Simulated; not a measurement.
## Si_Ga in Ga2O3 (C2/m), charge −1

Wanted: the geometry of Si_Ga at charge −1 in Ga2O3 (C2/m), and the states that it brings. We take a cell of 120 host atoms with 1 Ga taken out and 1 Si put in.

Calculated with an electronic-structure code; plane-wave PAW DFT, r2SCAN; relaxation and single points of a defect supercell at fixed charge in a uniform background.

### Step 1. The structure

The cell holds 120 atoms: 47 Ga, 72 O and 1 Si. Cell: a = 12.253 Å, b = 9.117 Å, c = 11.616 Å, α = 90.0°, β = 103.8°, γ = 90.0°. It derives from Ga2O3 (space group C2/m). Nearest the centre at fractional (0.591, 0.500, 0.397): Si48 at 0.00 Å, O78 at 1.83 Å, O90 at 1.84 Å, O50 at 1.84 Å, O56 at 1.87 Å, Ga88 at 3.04 Å, Ga8 at 3.04 Å, Ga42 at 3.28 Å. The cell carries charge −1.

Screening for the image-charge correction: ε∞ = (4.07, 4.18, 4.18), ε0 = principal values (10.78, 10.83, 13.86), computed on the host (DFPT, PBEsol, on the r2SCAN cell), and a cell off the functional's own equilibrium shifts the ionic part.

The cell's shortest repeat is 9.1 Å.

The total moment is held at 2 μB.

### Step 2. Geometry, r2SCAN

Random displacements of about 0.05 Å break the site symmetry at the start, so that the relaxation can reach a distorted minimum if there is one. Forces are taken at one point at (¼, ¼, ¼). The cell holds 1 electron more than the neutral one, with a uniform background that keeps it neutral on the whole. The moment is locked at 2 μB to get this spin state; other moments, where tried, are runs of their own.

qm1_M2.relax/input.yaml

```yaml
crystal:
  lattice:
    - [12.25319083, 0.0, -0.00523009]
    - [0.0, 9.11688287, 0.0]
    - [-2.76692459, 0.0, 11.28190484]
  atoms:
    - { symbol: Ga, position: [0.34129147, 0.0, 0.34277278] }
    - { symbol: Ga, position: [0.84129147, 0.16666667, 0.34277278] }
[... 2 atom lines left out ...]
    - { symbol: Ga, position: [0.4094761, 0.16666667, 0.10259635] }
[... 2 atom lines left out ...]
    - { symbol: Ga, position: [0.5905239, 0.16666667, 0.39740365] }
[... 1 atom line left out ...]
    - { symbol: O, position: [0.503746, 0.0, 0.37190185] }
[... 2 atom lines left out ...]
    - { symbol: O, position: [0.32666853, 0.16666667, 0.21823812] }
[... 2 atom lines left out ...]
    - { symbol: O, position: [0.67333147, 0.16666667, 0.28176188] }
[... 2 atom lines left out ...]
    - { symbol: O, position: [0.33580996, 0.16666667, 0.44544077] }
[... 18 atom lines left out ...]
    - { symbol: O, position: [0.66419004, 0.16666667, 0.55455923] }
[... 2 atom lines left out ...]
    - { symbol: Ga, position: [0.34129147, 0.33333333, 0.34277278] }
    - { symbol: Ga, position: [0.84129147, 0.5, 0.34277278] }
[... 1 atom line left out ...]
    - { symbol: Ga, position: [0.65870853, 0.33333333, 0.15722722] }
    - { symbol: Ga, position: [0.4094761, 0.5, 0.10259635] }
[... 2 atom lines left out ...]
    - { symbol: Si, position: [0.5905239, 0.5, 0.39740365] }
[... 1 atom line left out ...]
    - { symbol: O, position: [0.503746, 0.33333333, 0.37190185] }
    - { symbol: O, position: [0.496254, 0.33333333, 0.12809815] }
[... 1 atom line left out ...]
    - { symbol: O, position: [0.32666853, 0.5, 0.21823812] }
    - { symbol: O, position: [0.82666853, 0.33333333, 0.21823812] }
[... 1 atom line left out ...]
    - { symbol: O, position: [0.67333147, 0.5, 0.28176188] }
[... 1 atom line left out ...]
    - { symbol: O, position: [0.66419004, 0.5, 0.05455923] }
    - { symbol: O, position: [0.33580996, 0.5, 0.44544077] }
    - { symbol: O, position: [0.83580996, 0.33333333, 0.44544077] }
[... 3 atom lines left out ...]
    - { symbol: Ga, position: [0.65870853, 0.33333333, 0.65722722] }
    - { symbol: Ga, position: [0.4094761, 0.5, 0.60259635] }
    - { symbol: Ga, position: [0.9094761, 0.33333333, 0.60259635] }
[... 4 atom lines left out ...]
    - { symbol: O, position: [0.496254, 0.33333333, 0.62809815] }
[... 2 atom lines left out ...]
    - { symbol: O, position: [0.82666853, 0.33333333, 0.71823812] }
[... 1 atom line left out ...]
    - { symbol: O, position: [0.67333147, 0.5, 0.78176188] }
[... 1 atom line left out ...]
    - { symbol: O, position: [0.66419004, 0.5, 0.55455923] }
[... 2 atom lines left out ...]
    - { symbol: Ga, position: [0.34129147, 0.66666667, 0.34277278] }
    - { symbol: Ga, position: [0.84129147, 0.83333333, 0.34277278] }
[... 1 atom line left out ...]
    - { symbol: Ga, position: [0.65870853, 0.66666667, 0.15722722] }
    - { symbol: Ga, position: [0.4094761, 0.83333333, 0.10259635] }
[... 2 atom lines left out ...]
    - { symbol: Ga, position: [0.5905239, 0.83333333, 0.39740365] }
[... 1 atom line left out ...]
    - { symbol: O, position: [0.503746, 0.66666667, 0.37190185] }
    - { symbol: O, position: [0.496254, 0.66666667, 0.12809815] }
[... 1 atom line left out ...]
    - { symbol: O, position: [0.32666853, 0.83333333, 0.21823812] }
    - { symbol: O, position: [0.82666853, 0.66666667, 0.21823812] }
[... 1 atom line left out ...]
    - { symbol: O, position: [0.67333147, 0.83333333, 0.28176188] }
[... 2 atom lines left out ...]
    - { symbol: O, position: [0.33580996, 0.83333333, 0.44544077] }
    - { symbol: O, position: [0.83580996, 0.66666667, 0.44544077] }
[... 3 atom lines left out ...]
    - { symbol: Ga, position: [0.65870853, 0.66666667, 0.65722722] }
[... 1 atom line left out ...]
    - { symbol: Ga, position: [0.9094761, 0.66666667, 0.60259635] }
[... 4 atom lines left out ...]
    - { symbol: O, position: [0.496254, 0.66666667, 0.62809815] }
[... 2 atom lines left out ...]
    - { symbol: O, position: [0.82666853, 0.66666667, 0.71823812] }
[... 3 atom lines left out ...]
    - { symbol: O, position: [0.66419004, 0.83333333, 0.55455923] }
[... 1 atom line left out ...]
    - { symbol: O, position: [0.83580996, 0.66666667, 0.94544077] }
  host:
    repeats: [1, 3, 2]
    atoms:
      - { symbol: Ga, position: [0.34129147, 0.0, 0.68554557] }
      - { symbol: Ga, position: [0.84129147, 0.5, 0.68554557] }
      # ... 18 more atoms of the perfect host
total_charge: -1
basis:
  ecutwfc: 500
  xc_grid: 2
hamiltonian:
  xc: r2scan
  pseudopotentials: { kind: paw, paw: { folder: soft_1 } }
kpoints:
  mp_grid: { grid: [1, 1, 1], shift: [0.25, 0.25, 0.25] }
magnetization:
  spin_polarized: true
  initial_magnetization: 2
  spin_locking: { lock_magnetization: hard }
scf:
  occupations: { method: fixed }
  max_iter: 80
output:
  forces: true
  charged_corrections:
    epsilon: [4.07, 4.18, 4.18]
    static_epsilon: [[11.02, 0.0, -0.83], [0.0, 10.83, 0.0], [-0.83, 0.0, 13.62]]
    defect_position: [0.590524, 0.5, 0.397404]
relax:
  f_tol: 0.02
  max_steps: 80
  random_displacement: { amplitude: 0.05, seed: 639 }
checkpoint:
  write: "../qm1_M2.relax.run"
  compress: false
  write_wavefunctions: true
  write_every: 100000
```

Started as:

```
> dft run input.yaml --threads 32 --pin off --max-ram 56524MiB --backend cuda --events-out ev --progress --plain --runs-dir out --max-vram 78GiB
```

The log of the run:

```text
Warning: This run holds its total moment fixed (magnetization.spin_locking.lock_magnetization: hard) and mixes its density by anderson or broyden (scf.mixing.algorithm, typed or taken by auto). Slabs  [...]
Engine: dft, aarch64-unknown-linux-gnu
[...]
Pseudopotential: Ga, paw, valence charge 13, recommended cutoff 500 eV (meta_gga), soft_1/Ga.paw
Pseudopotential: O, paw, valence charge 6, recommended cutoff 500 eV (meta_gga), soft_1/O.paw
Pseudopotential: Si, paw, valence charge 4, recommended cutoff 500 eV (meta_gga), soft_1/Si.paw
Functional definition: r2SCAN
[...]
Crystal: 120 atoms, lattice volume = 1260.180 Å³
Basis set: ecut = 500 eV, 32007 PW (Γ), exchange–correlation on 180×144×180 points (8 copies of the dense FFT grid, shifted against one another)
Bands: 645, of which v1, the nominal top of the filled ones, is band 524 counted from 1 (523 counted from 0)
[...]
k-points: 1
[...]
Functional: x = r2scan, c = r2scan; τ floored in thin density (d = 2e-4 eV/Å³)
SCF iter   1: F=—  HF=-219791.130143 eV  |F-HF|=—  |Δ(HF+E_count)|=         —  Δρ=6.53e-2 (↑6.18e-2 ↓6.53e-2)  dr2=1.07e2  dr2_τ=2.01e0  dr2_m=4.71e-2  M=2.000 μB ∫|m|=2.141 μB  β_m=1.20  ethr=3.10e-3 [...]
[...]
spin=Collinear: Resta preconditioning applied to the charge; magnetization (m = ρ↑ − ρ↓) channel mixes plain (no charge-response kernel on spin).
SCF iter   2: F=—  HF=-219775.914902 eV  |F-HF|=—  |Δ(HF+E_count)|=    1.52e1  Δρ=4.29e-2 (↑4.29e-2 ↓4.24e-2)  dr2=4.70e1  dr2_τ=1.66e-1  dr2_m=5.69e-3  M=2.000 μB ∫|m|=2.229 μB  β_m=1.20  ethr=3.10e- [...]
[...]
SCF 1 converged in 13 iterations: F = -219767.033978 eV  dr2 = 5.76e-6
[...]
SCF 2 converged in 9 iterations: F = -219769.350472 eV  dr2 = 1.79e-5
[...]
SCF 9 converged in 2 iterations: F = -219771.736908 eV  dr2 = 1.85e-8
[...]
```

The job ended after 20 s (1 × NVIDIA GB200 with 32 threads of Arm Neoverse V2, shared host; peak memory 4.1 GiB; 63 s of CPU time).

Relaxation path:

```csv
step,energy less that of the first step (eV),largest force component (eV/Å)
1,0.0000,3.0244
2,-2.3165,2.5428
3,-4.0359,2.4695
4,-4.2705,2.9373
5,-4.6691,0.3759
6,-4.6920,0.1716
7,-4.7029,0.0180
8,-4.7029,0.0180
```

The atoms that moved most (Å, from the sites as typed, ahead of the random displacement, the mean shift of all atoms taken out):

```csv
atom,dx,dy,dz,length
O56,-0.118,0.002,0.195,0.228
O50,0.103,0.153,0.039,0.188
O90,0.102,-0.151,0.040,0.187
O78,-0.038,0.000,-0.170,0.174
O19,0.078,0.021,-0.013,0.082
O99,0.078,-0.020,-0.013,0.082
O58,-0.046,0.000,0.045,0.065
O76,-0.005,0.000,-0.061,0.061
```

The largest force component ends at 0.0180 eV/Å, within the tolerance of 0.02 eV/Å. The energy fell by 4.70 eV, counted from the randomly displaced start.

Neighbours of Si48 at the end:

```csv
atom,distance (Å)
O78,1.644
O90,1.653
O50,1.653
O56,1.657
Ga88,3.020
Ga8,3.021
Ga42,3.270
O59,3.292
Ga104,3.295
Ga64,3.295
O100,3.300
O60,3.300
Ga81,3.349
Ga41,3.350
```

### Step 3. Single point

The relaxed structure is kept and the sampling changed to a 2×2×2 shifted mesh. This run also reports how far each state near the gap is spread, and the spin density at the nuclei.

The sampling is now a 2×2×2 shifted mesh.

qm1_M2.point/input.yaml

```yaml
crystal:
  checkpoint: "../qm1_M2.relax.run"
  host: checkpoint
total_charge: -1
basis:
  ecutwfc: 500
  xc_grid: 2
hamiltonian:
  xc: r2scan
  pseudopotentials: { kind: paw, paw: { folder: soft_1 } }
kpoints:
  mp_grid: { grid: [2, 2, 2], shift: [0.5, 0.5, 0.5] }
magnetization:
  spin_polarized: true
  initial_magnetization: 2
  spin_locking: { lock_magnetization: hard }
scf:
  occupations: { method: fermi_dirac, width: 0.01 }
  max_iter: 80
output:
  forces: true
  eigenvalues: true
  charged_corrections:
    epsilon: [4.07, 4.18, 4.18]
    static_epsilon: [[11.02, 0.0, -0.83], [0.0, 10.83, 0.0], [-0.83, 0.0, 13.62]]
    defect_position: [0.590524, 0.5, 0.397404]
  eigenstates: { localisation: true }
  populations: true
  efg: {}
checkpoint:
  read: "../qm1_M2.relax.run"
  write: "../qm1_M2.point.run"
  compress: false
  write_wavefunctions: false
  write_every: 100000
```

The log of the run:

```text
[...]
crystal.checkpoint: the structure is that of <dir>, a `relax` run, at its step 8: its result, under r2scan at a charge of -1 e; 120 atoms read, 0 with a starting moment; crystal.structure_sha256 for t [...]
[...]
Crystal: 120 atoms, lattice volume = 1260.180 Å³
Basis set: ecut = 500 eV, 32007 PW (Γ), exchange–correlation on 180×144×180 points (8 copies of the dense FFT grid, shifted against one another)
Bands: 645, of which v1, the nominal top of the filled ones, is band 524 counted from 1 (523 counted from 0)
[...]
k-points: 4 of 8 (time reversal used)
[...]
SCF 1 converged in 10 iterations: F = -219771.713682 eV  dr2 = 7.68e-9
[...]
SCF converged after 10 iterations
[...]
--- Löwdin populations: 120 sites ---
[...]
spilling = 0.002836 (of n_electrons = 1048.000000)
[...]
```

Elapsed: 18 s, on 1 × NVIDIA GB200 with 32 threads; peak memory 5.3 GiB.

Under r2SCAN at a 2×2×2 shifted mesh the largest force component on this structure is 0.07 eV/Å.

States next to the filling edge at the first k-point, on the run's own zero (eigenstates.tsv). The participation number counts the atoms that a state is spread over, of 120; bands count from 0.

```csv
spin,band,energy (eV),occupation,participation,largest share on,share
down,517,7.489,1.00,21.7,O52,0.10
down,518,7.493,1.00,32.4,O9,0.08
down,519,7.525,1.00,10.6,O11,0.17
down,520,7.556,1.00,23.1,O72,0.08
down,521,7.566,1.00,27.9,O12,0.08
down,522,7.595,1.00,51.8,O72,0.04
down,523,11.529,0.00,117.3,Ga68,0.01
down,524,12.328,0.00,110.3,Ga68,0.02
down,525,12.514,0.00,110.8,Ga88,0.02
down,526,13.158,0.00,110.8,Ga68,0.02
down,527,13.478,0.00,97.7,Ga68,0.03
up,520,7.532,1.00,22.6,O72,0.08
up,521,7.542,1.00,27.2,O12,0.08
up,522,7.569,1.00,51.2,O72,0.04
up,523,11.461,1.00,117.1,Ga68,0.01
up,524,12.259,1.00,109.8,Ga68,0.02
up,525,12.450,1.00,110.3,Ga88,0.02
up,526,13.090,0.00,109.9,Ga68,0.02
up,527,13.407,0.00,95.8,Ga68,0.03
up,528,13.514,0.00,97.5,Ga46,0.03
up,529,13.665,0.00,90.2,Ga25,0.03
up,530,13.739,0.00,100.7,Ga86,0.02
```

Under r2SCAN at the first k-point of a 2×2×2 shifted mesh, the highest filled state is spin up, spread over 110 of 120 atoms, and the lowest empty one, 0.92 eV below it, is spin down, spread over 117 of 120 atoms.

The atoms' spheres hold 1.03 of the 2 μB, none over 0.02 μB.

Isotropic hyperfine couplings from the contact spin densities (Fermi contact term with core polarisation, no dipolar part), the largest:

```csv
atom,isotope,distance from the centre (Å),contact spin density (e/Å³),A (MHz)
Ga68,69Ga,5.80,2.72,216.6
Ga81,69Ga,3.34,2.32,184.9
Ga41,69Ga,3.34,2.32,184.9
Ga44,69Ga,3.48,2.28,182.1
Ga8,69Ga,3.02,2.28,181.5
Ga88,69Ga,3.02,2.28,181.4
Ga84,69Ga,3.48,2.27,181.1
Ga104,69Ga,3.31,2.25,179.3
Ga64,69Ga,3.31,2.24,178.5
Ga1,69Ga,5.43,2.24,178.3
```

From the caveats of place-levels on the r2SCAN run of this state at a 2×2×2 shifted mesh, each cut to its opening words:

- charge −1 (2 μB): it parts from the run at its places by a charge that spreads by about 4.4 Å along one vector (1.6 Å or more is wide), by its potential at epsilon [4.07, 4.18, [...]
- charge −1 (2 μB): its alignment with the host at atomic sites is doubtful: the mean over the far sites moves by -0.0687 eV from their farther parts to their nearer, more than [...]
- charge −1 (2 μB): its moments are held at its close (magnetization.spin_locking), by a field of 0.543 eV a Bohr magneton, and its energy and levels are of the state that this [...]
- charge −1 (2 μB): flagged: stability check not made

### Step 4. What came out

```
charge                                                                 : −1
total moment                                                           : 2.00 μB, locked in the input
energy over the lowest state of this charge, uncorrected               : 0.95 eV
energy gained in the first finished relaxation of this state as set up : 4.70 eV, from the randomly displaced start
largest displacement from the ideal sites                              : 0.23 Å
neighbours of Si48                                                     : O 1.64, O 1.65, O 1.65, O 1.66, Ga 3.02, Ga 3.02 Å
move of Si48 off its site                                              : 0.02 Å
highest filled state at the first k-point                              : spin up, spread over 110 of 120 atoms
lowest empty state at the first k-point                                : 0.92 eV below it, spin down, spread over 117 of 120 atoms
```

**Reading.** At charge −1 the cell relaxes by 4.70 eV from its start (a figure that depends in part on that start) in its first finished relaxation; after the last one (r2SCAN) atoms stand up to 0.23 Å from the ideal sites; at the first k-point the highest filled state is spread over 110 of 120 atoms and the lowest empty one lies 0.92 eV below it. place-levels (r2SCAN) holds charge −1 at 0 μB (lowest) and 2 μB (0.94 eV over the lowest), and puts (0/−1) at 3.04 eV (with band filling) (no change of the lowest state) above the valence top, with a gap of 3.04 eV. Another run of this charge, with another spin or start, lies 0.95 eV lower under r2SCAN at a 2×2×2 shifted mesh, so this is not the ground state. The energy fell by 4.703 eV from the randomly displaced start; against the sites as typed, O56 ends farthest off, by 0.23 Å, once the mean shift is taken out. Under r2SCAN the spin or a carrier reads as spread out; as far as it is, those hyperfine couplings shrink as the cell grows and aren't those of a centre alone. Keep in mind: r2SCAN makes the gap too small and tends to spread out bound carriers.

[Logs are printed without paths, hosts, clocks, repeated set-up lines and the standing remarks that a program may print on its own settings, such as how far it seeks lower states.]

[Hosts, paths, dates, database ids (printed as entryN), source tags and the programs' standing remarks are cut or masked in the printed files.]

[A defect's name tells the site on which it was built; relaxed atoms can leave that site.]

[For some hosts the program warned that the k-mesh of the response run may be too coarse for force constants and the static dielectric constant; such warnings are not shown here.]
